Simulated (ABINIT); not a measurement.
# Electronic dielectric constant and responding electrons of zinc-blende GaN from a coarse absorption table

A designer who wants the refractive index of a semiconductor in the infrared may have only its absorption at higher photon energies. Causality links the two, and a count of electrons tells how much absorption a finite table has missed. Here both are worked for cubic GaN, the zinc-blende form and not the more common wurtzite one. The first attempt at the dielectric constant contains an error, which is found and corrected further on.

## From absorption to the static response

The polarization cannot precede the field, so $\varepsilon(E)-1$ is analytic in the upper half of the complex energy plane. Cauchy's theorem then gives

$$\varepsilon_1(E)-1=\frac{1}{\pi}\,P\!\int_{-\infty}^{\infty}\frac{\varepsilon_2(E')}{E'-E}\,dE' .$$

At $E=0$ the absorption is weighted by $1/E'$. The result is the electronic constant only, because lattice vibrations are not in the spectrum.

| quantity | symbol | value | unit | origin |
| --- | --- | --- | --- | --- |
| volume of the cell | $V$ | 22.2 | Å³ | from the cell |
| valence electrons in the cell: 1 Ga × 3 + 1 N × 5 (filled d shells not counted) | $N$ | 8 | – | counted from the periodic table |
| origin of the cell | $\text{cell}$ | relaxed in a database (semilocal DFT) | – | structure |
| k-point mesh of the calculation | $\mathbf{k}$ | 13×13×13 | – | setting of the run |
| Lorentzian broadening of the spectrum | $\eta$ | 0.04 | eV | setting of the run |
| width of the energy bins | $\Delta E$ | 1 | eV | chosen condition |
| upper end of the table | $E_{\max}$ | 15 | eV | chosen condition |
| wavelength | $\lambda$ | 1064 | nm | chosen condition |

Constants: $\hbar^2/2m_0$ = 3.81 eV Å²; $e^2/4\pi\varepsilon_0$ = 14.4 eV Å; $hc$ = 1239.8 eV nm.

The structure goes back to an entry of the Materials Project; for this calculation the volume of the relaxed cell was reduced by about 3 %, and the volume in the table is the reduced one. The absorption was computed with density-functional theory in the local-density approximation (LDA), for independent particles and without local fields. It is averaged over bins 1 eV wide, and each bin is represented by its centre.

mean of ε₂ in each bin, with the two integrands at the bin's centre (computed: ABINIT 10.8.3, DFT, LDA, plane waves with norm-conserving potentials (PseudoDojo 0.4.1), scalar-relativistic, independent-particle linear optical response without local fields):

| E (eV) | mean ε₂ | ε₂/E (1/eV) | E·ε₂ (eV) |
| --- | --- | --- | --- |
| 1.5 | 0.157 | 0.105 | 0.235 |
| 2.5 | 0.953 | 0.381 | 2.38 |
| 3.5 | 1.59 | 0.454 | 5.57 |
| 4.5 | 1.91 | 0.424 | 8.59 |
| 5.5 | 3.09 | 0.562 | 17.0 |
| 6.5 | 7.55 | 1.16 | 49.1 |
| 7.5 | 7.81 | 1.04 | 58.6 |
| 8.5 | 5.00 | 0.588 | 42.5 |
| 9.5 | 7.82 | 0.823 | 74.3 |
| 10.5 | 5.21 | 0.496 | 54.7 |
| 11.5 | 6.42 | 0.558 | 73.8 |
| 12.5 | 3.90 | 0.312 | 48.8 |
| 13.5 | 2.29 | 0.170 | 30.9 |
| 14.5 | 1.44 | 0.0993 | 20.9 |

Adding up the third column gives $\sum\varepsilon_2/E=7.176\ \mathrm{eV^{-1}}$. With the integral replaced by the sum,

$$\varepsilon_{\mathrm{table}}=1+\frac{1}{\pi}\sum\frac{\varepsilon_2}{E}\,\Delta E
=1+\frac{1}{\pi}\times7.176\times1.000=3.284 .$$

## A test on one oscillator

The electron count will need the same prefactor, so it is worth testing where the answer is known. For weakly damped oscillators with a single resonance at $E_r$,

$$\varepsilon(E)=1+\frac{(\hbar\omega_p)^2}{E_r^2-E^2-i\Gamma E},\qquad
\varepsilon(0)-1=\frac{(\hbar\omega_p)^2}{E_r^2}.$$

At positive energies $\varepsilon_2$ is a narrow line of area $(\pi/2)(\hbar\omega_p)^2/E_r$. Dividing by $E_r$ and multiplying by $1/\pi$ returns only half of the known $\varepsilon(0)-1$. Weighting the line with $E$ instead returns half of $(\hbar\omega_p)^2$. Half of the electrons would be missing however far the sum was carried.

The fault lies in the passage from integral to table. The integral runs over both signs of the energy, while the table holds only positive energies. Since $\varepsilon_2$ is odd, $\varepsilon_2/E'$ is even, and the negative half contributes as much as the positive one. Folded onto positive energies, the relation reads

$$\varepsilon_1(E)-1=\frac{2}{\pi}\,P\!\int_0^\infty\frac{E'\varepsilon_2(E')}{E'^2-E^2}\,dE' ,$$

and the corrected value is

$$\varepsilon_{\mathrm{table}}=1+\frac{2}{\pi}\times7.176\times1.000=5.568 .$$

## Counting the electrons

Far above all absorption the electrons respond as if free, $\varepsilon_1\to1-(\hbar\omega_p)^2/E^2$. Comparing this with the folded relation at large $E$ gives the f-sum rule,

$$\int_0^\infty E'\varepsilon_2\,dE'=\frac{\pi}{2}(\hbar\omega_p)^2 .$$

The valence-electron density is $n=N/V=8/22.20=0.3604\ \text{Å}^{-3}$, and the plasma energy is

$$\hbar\omega_p=\sqrt{8\pi n\,\frac{e^2}{4\pi\varepsilon_0}\,\frac{\hbar^2}{2m_0}}
=\sqrt{9.058\times14.400\times3.8100}\ \mathrm{eV}=22.29\ \mathrm{eV}.$$

The fourth column adds up to $\sum E\varepsilon_2=487.3$ eV. Multiplied by the bin width, it gives

$$N_{\mathrm{eff}}=N\,\frac{(2/\pi)\sum E\varepsilon_2\,\Delta E}{(\hbar\omega_p)^2}
=\frac{5.093\times487.3\times1.000}{22.29^2}=5.00 .$$

Three of the eight counted electrons have yet to respond. This is plausible, since the two nitrogen 2s electrons lie deep below the upper valence bands and absorb mainly above the table.

## What lies above the table

For $E'>E_{\max}$ the weight $1/E'$ is at most $E'/E_{\max}^2$. The remaining strength of the counted electrons can therefore add no more than

$$\delta\varepsilon_{\max}=\frac{(\hbar\omega_p)^2(1-N_{\mathrm{eff}}/N)}{E_{\max}^2}
=\frac{22.29^2\times0.3750}{15.00^2}=0.828 .$$

The bound would be reached only if all this strength sat exactly at 15 eV. Taking half of it is a guess, equivalent to placing the strength at $\sqrt2\,E_{\max}$, roughly 21 eV:

$$\varepsilon_\infty^{\mathrm{est}}=5.568+\frac{0.828}{2}=5.982 .$$

The two sums also define a mean transition energy,

$$\bar E=\sqrt{\frac{\sum E\varepsilon_2}{\sum\varepsilon_2/E}}=\sqrt{\frac{487.3}{7.176}}\ \mathrm{eV}=8.24\ \mathrm{eV}.$$

## Refractive index at 1064 nm

The photon energy is $E_0=hc/\lambda=1239.8/1064=1.165$ eV. Each entry of the fourth column is divided by $E^2-E_0^2$, and the quotients add up to $7.659\ \mathrm{eV^{-1}}$. With the same allowance for the tail, and absorption at $E_0$ itself neglected,

$$n(\lambda)=\sqrt{1+\frac{2}{\pi}\times7.659\times1.000+\frac{0.828}{2}}=2.508 .$$

| quantity | this estimate | held against | unit | estimate less reference |
| --- | --- | --- | --- | --- |
| dielectric constant, table plus half the bound, against the program's sum over transitions (independent particles, no local fields) | 5.982 | 5.874 (a) | – | +0.11 (+1.8 %) |
| dielectric constant from the table alone | 5.568 | 5.874 (a) | – | −0.31 (−5.2 %) |
| refractive index, against the root of the program's ε₁ at that photon energy | 2.508 | 2.469 (a) | – | +0.039 (+1.6 %) |

(a) Full calculation: ABINIT 10.8.3, DFT, LDA, plane waves with norm-conserving potentials (PseudoDojo 0.4.1), scalar-relativistic, independent-particle linear optical response without local fields.

## Reading the comparison

The references come from the same calculation as the table, so they test the summation and the tail, not the physics of GaN. The table alone falls short by 0.31, the sign expected from its cut at 15 eV. This is a little over a third of the bound. Adding half the bound overshoots by 0.11, well inside the range that the guess leaves open. The reference is itself too low, because its sum ends with the computed empty bands. By how much is not determined here, so part of the overshoot may belong to the reference.

The index is too high by 0.039. About half of this follows from the excess of 0.11 in the dielectric constant, since $\delta n=\delta\varepsilon/2n$. An error of about the remaining size comes from the first bin, which contains the photon energy and is therefore sensitive to where its absorption is placed. In the full calculation the smallest direct gap is about 2.0 eV, so the absorption in this bin is mostly the broadened edge at its upper end. Placed at 1.9 eV instead of the centre, its term falls from about 0.26 to 0.13 eV⁻¹. That lowers the index by roughly 0.02.

Real GaN is transparent throughout the visible, whereas the table already absorbs there. This is the too-small gap of the LDA, and it makes the computed response too large. The omission of local fields usually acts in the same direction.

## What limits the result

The table accounts for a dielectric constant of 5.57 and five electrons. The other three counted electrons can add at most 0.83. The gallium 3d shell, which is not counted, also absorbs at high energy, so this is no strict limit for the whole crystal.

Within the hand calculation, the position of the missing strength limits the accuracy. The estimate is linear in the fraction of the bound that is added, and a change of 0.1 in that fraction moves it by about 0.08.

For the real crystal, the energies of the computed absorption matter as well. Take an upward shift of all transitions by 1 eV, a rough size for the gap error of such a functional in a wide-gap nitride. How far it lowers the table's part of $\varepsilon-1$ depends on what is held fixed. The bin at 6.5 eV, the largest in the third column, shows this when it moves to 7.5 eV. If it keeps its f-sum strength $E\varepsilon_2$, its term is multiplied by 6.5 × 6.5 / 7.5 / 7.5 = 0.751 and loses about a quarter. If it keeps its $\varepsilon_2$ instead, as it does when the dipole matrix elements are unchanged, the factor is 6.5 / 7.5 = 0.867 and the loss is only about half as large. The whole sum behaves much like this bin, since lower bins lose more and higher ones less. Both cases leave out the attraction between electron and hole, which moves strength back to lower energies and so makes the correction smaller.

Measured cost: 1.2 s on 4 threads of AMD EPYC (Zen 3), shared host (ABINIT, optical spectrum, LDA, GaN, 2 atoms, k-mesh 13×13×13, cutoff 90 Ry). The earlier runs whose files it reads are not counted.
